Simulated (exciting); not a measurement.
**C K-edge absorption of KCdCO3F, all-electron BSE**

How far do the exchange and direct terms reshape the C K edge of KCdCO3F?

Program: exciting sodium. Level of theory: X-ray absorption, core-level Bethe-Salpeter equation, exchange and statically screened direct term, Tamm-Dancoff, all-electron LAPW+lo PBEsol. Results are calculated unless marked as measured.

## 1. Set-up

It takes space group P-6m2 (No. 187, hexagonal). The conventional cell has a = 5.132 Å, b = 5.132 Å, c = 4.432 Å, α = 90.00°, β = 90.00°, γ = 120.00°. Nearest to Cd lie 2 F at 2.22 Å and 6 O at 2.58 Å. K has 6 O at 2.80 Å and 3 F at 2.96 Å nearest. Nearest to F lie 2 Cd at 2.22 Å and 3 K at 2.96 Å. Nearest to O lie 1 C at 1.25 Å and 2 Cd at 2.58 Å and 2 K at 2.80 Å. Nearest to C lie 3 O at 1.25 Å. Farther neighbours and most contacts between anions are not listed.

As a file:

```cif
data_structure
_symmetry_space_group_name_H-M 'P-6m2'
_symmetry_Int_Tables_number 187
_cell_length_a 5.1324
_cell_length_b 5.1324
_cell_length_c 4.4324
_cell_angle_alpha 90.000
_cell_angle_beta 90.000
_cell_angle_gamma 120.000
_cell_volume 101.11
loop_
_atom_site_label
_atom_site_type_symbol
_atom_site_symmetry_multiplicity
_atom_site_Wyckoff_symbol
_atom_site_fract_x
_atom_site_fract_y
_atom_site_fract_z
_atom_site_occupancy
Cd1 Cd 1 f 0.66667 0.33333 0.50000 1
K1 K 1 a 0.00000 0.00000 0.00000 1
F1 F 1 e 0.66667 0.33333 0.00000 1
O1 O 3 k 0.61500 0.80750 0.50000 1
C1 C 1 d 0.33333 0.66667 0.50000 1
```

Differences between curves are given as r.m.s. difference over r.m.s. height.

## 2. Ground state

The species files are the program's own, with muffin-tin radii set in the input.

Contents of input.xml:

```
<input>
  <title>KCdCO3F</title>
  <structure speciespath="." autormt="false" epslat="1.0e-5">
    <crystal>
      <basevect>9.6988303603 0.0000000000 0.0000000000</basevect>
      <basevect>-4.8494151801 8.3994334790 0.0000000000</basevect>
      <basevect>0.0000000000 0.0000000000 8.3760220733</basevect>
    </crystal>
    <species speciesfile="Cd.xml" rmt="1.664">
      <atom coord="0.6666666667 0.3333333333 0.5000000000"/>
    </species>
    <species speciesfile="K.xml" rmt="1.741">
      <atom coord="0.0000000000 0.0000000000 0.0000000000"/>
    </species>
    <species speciesfile="F.xml" rmt="1.664">
      <atom coord="0.6666666667 0.3333333333 0.0000000000"/>
    </species>
    <species speciesfile="O.xml" rmt="1.147">
      <atom coord="0.6150000000 0.8075000000 0.5000000000"/>
      <atom coord="0.1925000000 0.8075000000 0.5000000000"/>
      <atom coord="0.1925000000 0.3850000000 0.5000000000"/>
    </species>
    <species speciesfile="C.xml" rmt="1.147">
      <atom coord="0.3333333333 0.6666666667 0.5000000000"/>
    </species>
  </structure>
  <groundstate do="fromscratch" xctype="GGA_PBE_SOL" ngridk="3 3 3" rgkmax="6.5" gmaxvr="15" nempty="8" swidth="0.001" maxscl="100" epsengy="1e-5"/>
</input>
```

Started as:

```sh
> OMP_NUM_THREADS=1 mpirun -n 4 exciting
```

Log:

```text
EXCITING SODIUM started
********************************************************************************
* Ground-state run starting from atomic densities                              *
********************************************************************************
+ Starting initialization                                                      +
 Lattice vectors (cartesian) :
      9.6988303603      0.0000000000      0.0000000000
     -4.8494151801      8.3994334790      0.0000000000
      0.0000000000      0.0000000000      8.3760220733
 Reciprocal lattice vectors (cartesian) :
      0.6478291788      0.3740243507     -0.0000000000
      0.0000000000      0.7480487015      0.0000000000
      0.0000000000     -0.0000000000      0.7501395355
 Unit cell volume                           :     682.3499615216
 Brillouin zone volume                      :       0.3635234519
 Species :    1 (Cd)
     parameters loaded from                 :    Cd.xml
     name                                   :    cadmium
     nuclear charge                         :     -48.00000000
     electronic charge                      :      48.00000000
     atomic mass                            :  204912.71750000
     muffin-tin radius                      :       1.66400000
     # of radial points in muffin-tin       :     400
     atomic positions (lattice) :
       1 :   0.00000000  0.00000000  0.00000000
 Species :    2 (K)
     parameters loaded from                 :    K.xml
     name                                   :    potassium
     nuclear charge                         :     -19.00000000
     electronic charge                      :      19.00000000
     atomic mass                            :   71271.84085000
     muffin-tin radius                      :       1.74100000
     # of radial points in muffin-tin       :     350
     atomic positions (lattice) :
       1 :   0.33333333  0.66666667  0.50000000
 Species :    3 (F)
     parameters loaded from                 :    F.xml
     name                                   :    fluorine
     nuclear charge                         :      -9.00000000
     electronic charge                      :       9.00000000
     atomic mass                            :   34631.97043000
     muffin-tin radius                      :       1.66400000
     # of radial points in muffin-tin       :     250
     atomic positions (lattice) :
       1 :   0.00000000  0.00000000  0.50000000
 Species :    4 (O)
     parameters loaded from                 :    O.xml
     name                                   :    oxygen
     nuclear charge                         :      -8.00000000
     electronic charge                      :       8.00000000
     atomic mass                            :   29165.12203000
     muffin-tin radius                      :       1.14700000
     # of radial points in muffin-tin       :     250
     atomic positions (lattice) :
       1 :   0.94833333  0.47416667  0.00000000
       2 :   0.52583333  0.47416667  0.00000000
       3 :   0.52583333  0.05166667  0.00000000
 Species :    5 (C)
     parameters loaded from                 :    C.xml
     name                                   :    carbon
     nuclear charge                         :      -6.00000000
     electronic charge                      :       6.00000000
     atomic mass                            :   21894.16673000
     muffin-tin radius                      :       1.14700000
     # of radial points in muffin-tin       :     250
     atomic positions (lattice) :
       1 :   0.66666667  0.33333333  0.00000000
 Total number of atoms per unit cell        :       7
 Spin treatment                             :    spin-unpolarised
 Number of Bravais lattice symmetries       :      24
 Number of crystal symmetries               :      12
 k-point grid                               :       3    3    3
 Total number of k-points                   :       8
 k-point set is reduced with crystal symmetries
 R^MT_min * |G+k|_max (rgkmax)              :       6.50000000
 Species with R^MT_min                      :       4 (O)
 Maximum |G+k| for APW functions            :       5.66695728
 Maximum |G| for potential and density      :      15.00000000
 G-vector grid sizes                        :      48    48    40
 Total number of G-vectors                  :   38937
 Maximum angular momentum used for
     APW functions                          :       8
     computing H and O matrix elements      :       8
     potential and density                  :       8
     inner part of muffin-tin               :       2
 Total nuclear charge                       :    -106.00000000
 Total electronic charge                    :     106.00000000
 Total core charge                          :      50.00000000
 Total valence charge                       :      56.00000000
 Number of empty states                     :       8
 Total number of valence states             :      37
 Maximum Hamiltonian size                   :    2162
 Maximum number of plane-waves              :    2121
 Total number of local-orbitals             :      41
 Exchange-correlation type                  :      22
     PBEsol, Phys. Rev. Lett. 100, 136406 (2008)
     Generalised gradient approximation (GGA)
 Smearing scheme                            :    Gaussian
 Smearing width                             :       0.00100000
 Using multisecant Broyden potential mixing
+ Ending initialization                                                        +
********************************************************************************
* Groundstate module started                                                   *
********************************************************************************
 Output level for this task is set to normal
+ Self-consistent loop started                                                 +
 Density and potential initialised from atomic data
+ SCF iteration number :    1                                                  +
 Total energy                               :     -6557.82620014
 _______________________________________________________________
 Fermi energy                               :         0.09981302
 Kinetic energy                             :      6834.79304087
 Coulomb energy                             :    -13166.74081080
 Exchange energy                            :      -220.50851927
 Correlation energy                         :        -5.36991094
 DOS at Fermi energy (states/Ha/cell)       :         0.00000000
 Electron charges :
     core                                   :        50.00000000
     core leakage                           :         0.03338077
     valence                                :        56.00000000
     interstitial                           :        16.52524252
     charge in muffin-tin spheres :
                  atom     1    Cd          :        43.62676725
                  atom     2     K          :        16.12803548
                  atom     3     F          :         8.63048769
                  atom     4     O          :         5.88825353
                  atom     5     O          :         5.88825353
                  atom     6     O          :         5.88825353
                  atom     7     C          :         3.42470648
     total charge in muffin-tins            :        89.47475748
     total charge                           :       106.00000000
 Estimated fundamental gap                  :         0.16415168
        valence-band maximum at    8      0.3333  0.3333  0.3333
     conduction-band minimum at    1      0.0000  0.0000  0.0000
[... further iterations ...]
| Convergence targets achieved. Performing final SCF iteration                 +
 Total energy                               :     -6557.49705425
 _______________________________________________________________
 Fermi energy                               :         0.14702886
 Kinetic energy                             :      6831.07220628
 Coulomb energy                             :    -13163.49624276
 Exchange energy                            :      -219.70083976
 Correlation energy                         :        -5.37217803
 DOS at Fermi energy (states/Ha/cell)       :         0.00000000
 Electron charges :
     core                                   :        50.00000000
     core leakage                           :         0.03310835
     valence                                :        56.00000000
     interstitial                           :        17.56620320
     charge in muffin-tin spheres :
                  atom     1    Cd          :        43.80733911
                  atom     2     K          :        16.16682764
                  atom     3     F          :         8.36227302
                  atom     4     O          :         5.52685325
                  atom     5     O          :         5.52685325
                  atom     6     O          :         5.52685325
                  atom     7     C          :         3.51679727
     total charge in muffin-tins            :        88.43379680
     total charge                           :       106.00000000
 Estimated fundamental gap                  :         0.05577781
        valence-band maximum at    5      0.0000  0.0000  0.3333
     conduction-band minimum at    1      0.0000  0.0000  0.0000
+ Self-consistent loop stopped                                                 +
 STATE.OUT is written
********************************************************************************
* Groundstate module stopped                                                   *
********************************************************************************
 Total time spent (seconds)                 :       480.61
| EXCITING SODIUM stopped                                                      =
```

Elapsed: 8 min, on 4 MPI ranks of Arm Neoverse V1, shared host.

The mesh shows a gap of 1.52 eV. Core levels (Dirac, from the valence top):

| atom | level | energy (eV) |
| --- | --- | --- |
| C | 1s1/2 | -265.5 |

## 3. A richer basis for the empty states

Each species file gets more local orbitals, built from u and its energy derivative at 0.15 Ha and u at 0.9 Ha.

input.xml is that of step 2.

Contents of SPECIES.xml, added lines:

```
<lo l="L">  <!-- L = 0, 1, 2 -->
  <wf matchingOrder="0" trialEnergy="0.1500" searchE="false"/>
  <wf matchingOrder="1" trialEnergy="0.1500" searchE="false"/>
  <wf matchingOrder="0" trialEnergy="0.9000" searchE="false"/>
</lo>
```

Started as:

```sh
> OMP_NUM_THREADS=1 mpirun -n 4 exciting
```

Log:

```text
EXCITING SODIUM started
********************************************************************************
* Ground-state run starting from atomic densities                              *
********************************************************************************
+ Starting initialization                                                      +
[... lattice and species ...]
 Spin treatment                             :    spin-unpolarised
 Number of Bravais lattice symmetries       :      24
 Number of crystal symmetries               :      12
 k-point grid                               :       3    3    3
 Total number of k-points                   :       8
 k-point set is reduced with crystal symmetries
 R^MT_min * |G+k|_max (rgkmax)              :       6.50000000
 Species with R^MT_min                      :       4 (O)
 Maximum |G+k| for APW functions            :       5.66695728
 Maximum |G| for potential and density      :      15.00000000
 G-vector grid sizes                        :      48    48    40
 Total number of G-vectors                  :   38937
 Maximum angular momentum used for
     APW functions                          :       8
     computing H and O matrix elements      :       8
     potential and density                  :       8
     inner part of muffin-tin               :       2
 Total nuclear charge                       :    -106.00000000
 Total electronic charge                    :     106.00000000
 Total core charge                          :      50.00000000
 Total valence charge                       :      56.00000000
 Number of empty states                     :       8
 Total number of valence states             :      37
 Maximum Hamiltonian size                   :    2225
 Maximum number of plane-waves              :    2121
 Total number of local-orbitals             :     104
 Exchange-correlation type                  :      22
     PBEsol, Phys. Rev. Lett. 100, 136406 (2008)
     Generalised gradient approximation (GGA)
 Smearing scheme                            :    Gaussian
 Smearing width                             :       0.00100000
 Using multisecant Broyden potential mixing
+ Ending initialization                                                        +
********************************************************************************
* Groundstate module started                                                   *
********************************************************************************
 Output level for this task is set to normal
+ Self-consistent loop started                                                 +
 Density and potential initialised from atomic data
+ SCF iteration number :    1                                                  +
 Total energy                               :     -6616.94636362
 _______________________________________________________________
 Fermi energy                               :         0.01283025
 Kinetic energy                             :      6813.14165258
 Coulomb energy                             :    -13202.82016434
 Exchange energy                            :      -221.87046939
 Correlation energy                         :        -5.39738247
 DOS at Fermi energy (states/Ha/cell)       :       849.50049621
 Electron charges :
     core                                   :        50.00000000
     core leakage                           :         0.03338077
     valence                                :        56.00000000
     interstitial                           :        16.04533949
     charge in muffin-tin spheres :
                  atom     1    Cd          :        44.92084768
                  atom     2     K          :        16.12781453
                  atom     3     F          :         8.43752739
                  atom     4     O          :         5.68215798
                  atom     5     O          :         5.68215798
                  atom     6     O          :         5.68215798
                  atom     7     C          :         3.42199697
     total charge in muffin-tins            :        89.95466051
     total charge                           :       106.00000000
[... further iterations ...]
+ SCF iteration number :   33                                                  +
[key lines of the parts left out:]
Total energy                               :     -6564.29482495
Fermi energy                               :         0.12069522
```

Elapsed: 15 min, on 4 MPI ranks.

The run was cut off at its time limit.

[end of part 1 of 3]

[Banner, clock and machine lines of the logs are left out without a mark of their own.]

[Logs are printed without paths, hosts, clocks, repeated set-up lines and the standing remarks that a program may print on its own settings, such as how far it seeks lower states.]

[Hosts, paths, dates, database ids (printed as entryN), source tags and the programs' standing remarks are cut or masked in the printed files.]
